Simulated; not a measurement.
# BN (F-43m): H_i (antibonding, by N), q = +1, part 2 of 2

One charge state (+1) of a hydrogen interstitial in BN (F-43m), run in a cell of 128 host atoms with 1 H put in.

Plane-wave PAW DFT, r2SCAN; relaxation and single points of a defect supercell at fixed charge in a uniform background.

So far. Step 2 (Relaxation, r2SCAN): Among the bonds that opened: B85–N54 1.56 to 2.20 Å.

**3. Single point**

Level of this step: plane-wave PAW DFT, r2SCAN; single point of a charged defect supercell on the structure relaxed with r2SCAN.

The relaxed structure is kept and the sampling changed to a 2×2×2 shifted mesh. This run also reports how far each state near the gap is spread.

The sampling is now a 2×2×2 shifted mesh.

Input file qp1.point/input.yaml:

```yaml
crystal:
  checkpoint: "../qp1.relax.run"
  host: checkpoint
total_charge: 1
basis:
  ecutwfc: 500
  xc_grid: 2
hamiltonian:
  xc: r2scan
kpoints:
  mp_grid: { grid: [2, 2, 2], shift: [0.5, 0.5, 0.5] }
scf:
  occupations: { method: fermi_dirac, width: 0.01 }
  max_iter: 80
output:
  forces: true
  eigenvalues: true
  charged_corrections:
    epsilon: 4.61
    static_epsilon: 6.79
    defect_position: [0.35373, 0.60373, 0.60373]
  eigenstates: { localisation: true }
  populations: true
  band_densities: [{ bands: [v1, v1] }, { bands: [c1, c1] }]
  write_density: true
  write_potential: true
  volumetric_format: npy
checkpoint:
  read: "../qp1.relax.run"
  write: "../qp1.point.run"
  compress: false
  write_wavefunctions: false
  write_every: 100000
```

Command:

```bash
$ dft run input.yaml --threads 10 --pin off --max-ram 37683MiB --backend cuda --events-out ev --progress --plain --runs-dir out
```

Numbers of over 12 decimals in the logs are rounded to 6 here.

Log:

```text
[...]
Warning: the atoms were moved onto the symmetric positions of the space group found under crystal.symmetry.tolerance 1.0e-5 (fractional; [...]
Warning: checkpoint.read: the run can stay near the saved state's solution: 2 site(s) moved relative to the saved geometry (max |Δs| = 2.314e-6 fractional); [...]
crystal.checkpoint: the structure is that of <dir>, a `relax` run, at its step 11: its result, under r2scan at a charge of 1 e; 129 atoms read, 0 with a starting moment; crystal.structure_sha256 for this input is
[...]
GPU FFT provider: cuFFT
GPU libraries: cuBLAS 13.8.2, cuFFT 12.4.0, cuSOLVER 12.3.4
Crystal: 129 atoms, lattice volume = 752.565 Å³
Basis set: ecut = 500 eV, 19195 PW (Γ), exchange–correlation on 150×150×150 points (8 copies of the dense FFT grid, shifted against one another)
Bands: 385, of which v1, the nominal top of the filled ones, is band 256 counted from 1 (255 counted from 0)
Symmetry: 2 space group operations
[...]
k-points: 3 of 8 (time reversal used)
[...]
GPU buffer pool allocated for 421875 grid points (all kernels)
[...]
SCF iter   6: F=-34841.806190 eV  HF=-34841.806190 eV  |F-HF|=1.47e-8  |Δ(HF+E_count)|=   2.16e-8  Δρ=2.21e-6  dr2=2.80e-8  dr2_τ=6.08e-9  ethr=1.95e-11  ⟨swp⟩=23.0  Hψ=10999  notcnv=0
SCF 1 converged in 6 iterations: F = -34841.806190 eV  dr2 = 2.80e-8
[...]
SCF converged after 6 iterations
Free energy (F): -34841.806190 eV
[...]
Internal energy: -34841.806190 eV  (E = F + TS)
E sigma→0 (E₀):  -34841.806190 eV
Fermi energy:    13.163072 eV
[...]
--- Forces (eV/Å), atoms counted from 1 ---
  atom   1  B     -0.00024425    -0.00047984    -0.00047984
  atom   2  N      0.00059324    -0.00014738    -0.00014738
  [... 51 atoms left out ...]
  atom  54  N     -0.08104232    -0.12815970    -0.12815970
  atom  55  B     -0.00464964     0.02316711    -0.00453514
  atom  56  N      0.01562447     0.00074907    -0.00781853
  [... 4 atoms left out ...]
  atom  61  B     -0.00464964    -0.00453514     0.02316711
  atom  62  N      0.01562447    -0.00781853     0.00074907
  atom  63  B     -0.00411322     0.00141454     0.00141454
  [... 21 atoms left out ...]
  atom  85  B      0.03385104    -0.02488335    -0.02488335
  atom  86  N      0.10112847     0.06168001     0.06168001
  atom  87  B     -0.01250290    -0.01568451     0.01439389
  [... 41 atoms left out ...]
  atom 129  H     -0.08376865     0.13303017     0.13303017
  max |Σ_I F_I| component: 1.81e-3 eV/Å
--- Charged-cell corrections in eV (Makov–Payne, q = +1.000 e, ε = 4.610 of the electrons, 6.790 with the ions) ---
[...]
E_corr1          = +0.495921  (monopole, q²α_M/2εL)
  F Makov-Payne    = n/a  (the rows are of the electrons' constant alone; dft place-levels tells what screens the charge)
[...]
--- Band table (eV) ---
[...]
[... further k-points left out ...]
--- Löwdin populations: 129 sites ---
  site symbol       q [e]
     0      B      2.6386
     1      N      5.3201
  [... 51 atoms left out ...]
    53      N      5.3285
    54      B      2.6406
    55      N      5.3285
  [... 4 atoms left out ...]
    60      B      2.6406
    61      N      5.3285
    62      B      2.6430
  [... 21 atoms left out ...]
    84      B      2.5669
    85      N      5.3274
    86      B      2.6426
  [... 41 atoms left out ...]
   128      H      0.6982
  spilling = 0.003876 (of n_electrons = 512.000000)
--- Band densities, each state counted as filled ---
  window                                       electrons  max residual (eV)  cut levels
  bands: [v1, v1]                               2.000000             4.0e-9           0
  bands: [c1, c1]                               2.000000             4.4e-4           0
```

The job ended after 5.2 s (1 × NVIDIA H100 80GB HBM3 with 10 threads of AMD EPYC 7R13 (Zen 3), shared host; peak memory 1.9 GiB; 21 s of CPU time).

Under r2SCAN at a 2×2×2 shifted mesh the largest force component on this structure is 0.13 eV/Å, so it isn't at rest in these settings.

From eigenstates.tsv, first k-point; energies on the run's zero. The participation number counts the atoms that a state is spread over, of 129; bands count from 0.

```csv
spin,band,energy (eV),occupation,participation,largest share on,share
both,250,10.089,2.00,78.2,N6,0.02
both,251,10.313,2.00,96.7,N4,0.02
both,252,10.327,2.00,98.1,N34,0.02
both,253,10.540,2.00,90.0,N2,0.02
both,254,10.980,2.00,90.3,N8,0.02
both,255,10.988,2.00,91.9,N98,0.02
both,256,15.335,0.00,9.3,B85,0.29
both,257,16.477,0.00,121.9,B117,0.01
both,258,16.485,0.00,121.5,H129,0.01
both,259,16.848,0.00,71.6,B85,0.07
both,260,18.268,0.00,119.1,B55,0.01
```

Under r2SCAN at the first k-point of a 2×2×2 shifted mesh, the highest filled state is spread over 92 of 129 atoms, and the lowest empty one, 4.35 eV above it, is spread over 9 of 129 atoms.

Valence electrons by atom (Löwdin), nearest atoms first, with the excess over far atoms of the same element, which can also hold differences between inequivalent host sites (the log counts sites from 0):

```csv
atom,distance from the centre (Å),electrons,excess
H129,0.59,0.698,-
N54,1.09,5.328,0.008
B55,1.64,2.641,0.002
B61,1.64,2.641,0.002
N56,1.81,5.329,0.008
N62,1.81,5.329,0.008
N86,1.84,5.327,0.007
B85,1.92,2.567,-0.071
```

Smooth density of the highest filled band in the ac plane at fractional y = 0.604, through the centre, with atoms of N and H within 0.45 Å of it.

Ten steps, logarithmic in the rise over the least value, from '_' (0.00 × 1e-2 Å⁻³) to '@' (2.83 × 1e-2 Å⁻³), each cell a mean:
```
..--++++==::__..--++++==--..__::--====--..__..--====--..__
::....::......::............::..__........::::..__..__..--
**==..____..==++==..____..==++++::______--++++--______--++
%%##--____::++%%%%==____..++##%%++..____==##%%**..____--**
%%@@##==::..==##@@##==::..--##@@%%++--..::**@@@@**==::..==
++##%%**==....==##%%**==::..==##%%##++--..--**####**==::..
..--====--..__..::==++==--..__::==++==--..__..--++++--::__
::..__....::----....::::......____........::::..........::
++--..__..==****==________::==--..______--++++--______::==
%%##--____--##%%##....____--****==______--**%%**..____::**
%%@@##==::..==##%%**==--..::**%%##++::__::**%%@@**==::..==
++##%%**==::..--****++--....--**####++::__--**%%%%**==....
..--++++==::____..----::____..::======::____::==++++--..__
::..........::::..________::::............::::..........::
**==..____::==++==..____..--====::______--++++--______--++
%%##==____..++%%%%==______--**##++..____--**%%**::____--**
%%@@##++::..==##@@%%++::....++%%##++::__::++%%@@**==....++
++%%%%##==::..==##%%##++::__..==****==::__::++##%%**==..::
..--++++==::__..::==++==::..____::----..____..--++++--..__
::....::....::--..__......::::..________..::::__........::
**==..____::++**++::____..==++++::____..--++++--______--++
%%%%==____::**%%%%++____..++%%%%**..____==##%%**::____--**
%%@@%%++::..==%%@@%%++--..--##@@%%++--..::**%%@@**==::..++
++%%%%##==::::++##%%##++--..--**####++--..::++####**--..::
```
Columns run along a (10.2 Å), rows up along c (10.2 Å). Atoms in or near the plane, at fractional coordinates: N at (0.06, 0.06), N at (0.06, 0.31), N at (0.06, 0.56), N at (0.06, 0.82), N at (0.31, 0.06), N at (0.31, 0.31), N at (0.29, 0.57), N at (0.31, 0.81), N at (0.56, 0.06), N at (0.57, 0.31), N at (0.57, 0.56), N at (0.56, 0.81), N at (0.81, 0.06), N at (0.81, 0.31) and more.

Smooth density of the lowest empty band in the ac plane at fractional y = 0.604, through the centre, with atoms of N and H within 0.45 Å of it.

Ten steps, logarithmic in the rise over the least value, from '0' (0.00 Å⁻³) to '9' (0.23 Å⁻³), each cell a mean:
```
00000000000000000000000012111
00000000000000000000000001111
10000000000000000000000000001
10000000000000000000000000000
01100000000000001000000000000
11100000110122100000000000011
10012210000134320000000000011
10023431000135531000000000001
10024664330024541000000000000
01014688673113552231022111100
11112467797354353554224322211
10001232587367422465423411221
00000010144267630134431110011
00000000001146640111331000001
00000000000013320120021000000
00000000110012330000011000000
00000000010134563331011121100
00000000000135553554321122211
00000000000024442255431001221
10000000000002331023320000111
00000000000000110001011100000
00000000000000000000024310000
00000000000000001000013210000
00000000000000000000000121110
```
Columns run along a (10.2 Å), rows up along c (10.2 Å). Atoms in or near the plane, at fractional coordinates: N at (0.06, 0.06), N at (0.06, 0.31), N at (0.06, 0.56), N at (0.06, 0.82), N at (0.31, 0.06), N at (0.31, 0.31), N at (0.29, 0.57), N at (0.31, 0.81), N at (0.56, 0.06), N at (0.57, 0.31), N at (0.57, 0.56), N at (0.56, 0.81), N at (0.81, 0.06), N at (0.81, 0.31) and more.

Electrostatic potential energy in the ac plane at fractional y = 0.604, through the centre, with atoms of N and H within 0.45 Å of it. With pseudopotentials it is smooth inside the atoms' cores, unlike the true potential.

Values in eV, 13 rows by 16 columns, each cell a mean:
```
 10  10  11   8  10  10  11   9  10  10  11   8  10  10  11   8
 -1  10  14  10   1  11  14  10   1  11  14  10   1  11  14   9
-23 -16  10   9 -22 -17  11  10 -22 -17  11   9 -22 -17  11   9
  8   5  10   8   8   3  10   8   8   3  10   8   8   4  10   8
  7  13  13   5   2  11  13  11   8  13  14  11   8  13  14  11
-24 -11  11  -2 -33 -12   1   9 -20 -11  12   9 -23 -11  12   9
  3  -5   9   8   1   1   8   9   3  -7   8   9   3  -6   9   8
 10  13  13  10  10  13  14  12  10  12  13  10  10  13  13  10
-17  -2  13   9 -18  -3  13  10 -15  -3  12  10 -16  -3  13   9
 -5 -14   8   9  -4 -14   8   9  -4 -15   8   9  -4 -15   8   9
 10  13  13   9  10  13  13   9  10  12  12   9  10  12  13   9
 -8   5  14  10  -8   6  14  10  -9   6  14  10  -9   5  14  10
-14 -19   9  10 -14 -19   9  10 -14 -19   9  10 -14 -19   9  10
```
Columns run along a (10.2 Å; values clipped at the 3rd and 97th percentile), rows up along c (10.2 Å). Atoms in or near the plane, at fractional coordinates: N at (0.06, 0.06), N at (0.06, 0.31), N at (0.06, 0.56), N at (0.06, 0.82), N at (0.31, 0.06), N at (0.31, 0.31), N at (0.29, 0.57), N at (0.31, 0.81), N at (0.56, 0.06), N at (0.57, 0.31), N at (0.57, 0.56), N at (0.56, 0.81), N at (0.81, 0.06), N at (0.81, 0.31) and more.

**4. Outcome**

* charge: +1
* total moment: none, the run has no spin polarisation
* energy gained in the first finished relaxation of this state as set up: 7.25 eV, from the start as set up
* largest displacement from the places given at the start: 0.59 Å
* neighbours of H129: N 1.00, B 1.40, N 1.74, B 1.86, B 1.86, N 2.25, N 2.25, N 2.28, N 2.28 Å
* correction by place-levels, image charge and alignment (r2SCAN): 0.35 eV
* highest filled state at the first k-point: spread over 92 of 129 atoms
* lowest empty state at the first k-point: 4.35 eV above it, spread over 9 of 129 atoms

What this shows: At charge +1 the cell relaxes by 7.25 eV from its start (a figure that depends in part on that start) in its first finished relaxation; after the last one (r2SCAN) atoms stand up to 0.59 Å from the places given at the start; at the first k-point the highest filled state is spread over 92 of 129 atoms and the lowest empty one lies 4.35 eV above it. place-levels (r2SCAN) holds charge +1 at 0 μB, and puts (+1/0) at 3.29 eV above the valence top, with a gap of 5.00 eV. The energy fell by 7.253 eV from the randomly displaced start; against the sites as typed, H129 ends farthest off, by 0.59 Å, once the mean shift is taken out. Against a neutral run at the same places, place-levels reads the difference in charge as narrow (1.28 Å where it is widest against the cell, wide from 1.44 Å); the carrier so read can be that of either run. Keep in mind: r2SCAN makes the gap too small and tends to spread out bound carriers; force components of up to 0.13 eV/Å remain in a run at the final settings.

[Logs are printed without paths, hosts, clocks, repeated set-up lines and the standing remarks that a program may print on its own settings, such as how far it seeks lower states.]

[Hosts, paths, dates, database ids (printed as entryN), source tags and the programs' standing remarks are cut or masked in the printed files.]

[A defect's name tells the site on which it was built; relaxed atoms can leave that site.]

[For some hosts the program warned that the k-mesh of the response run may be too coarse for force constants and the static dielectric constant; such warnings are not shown here.]
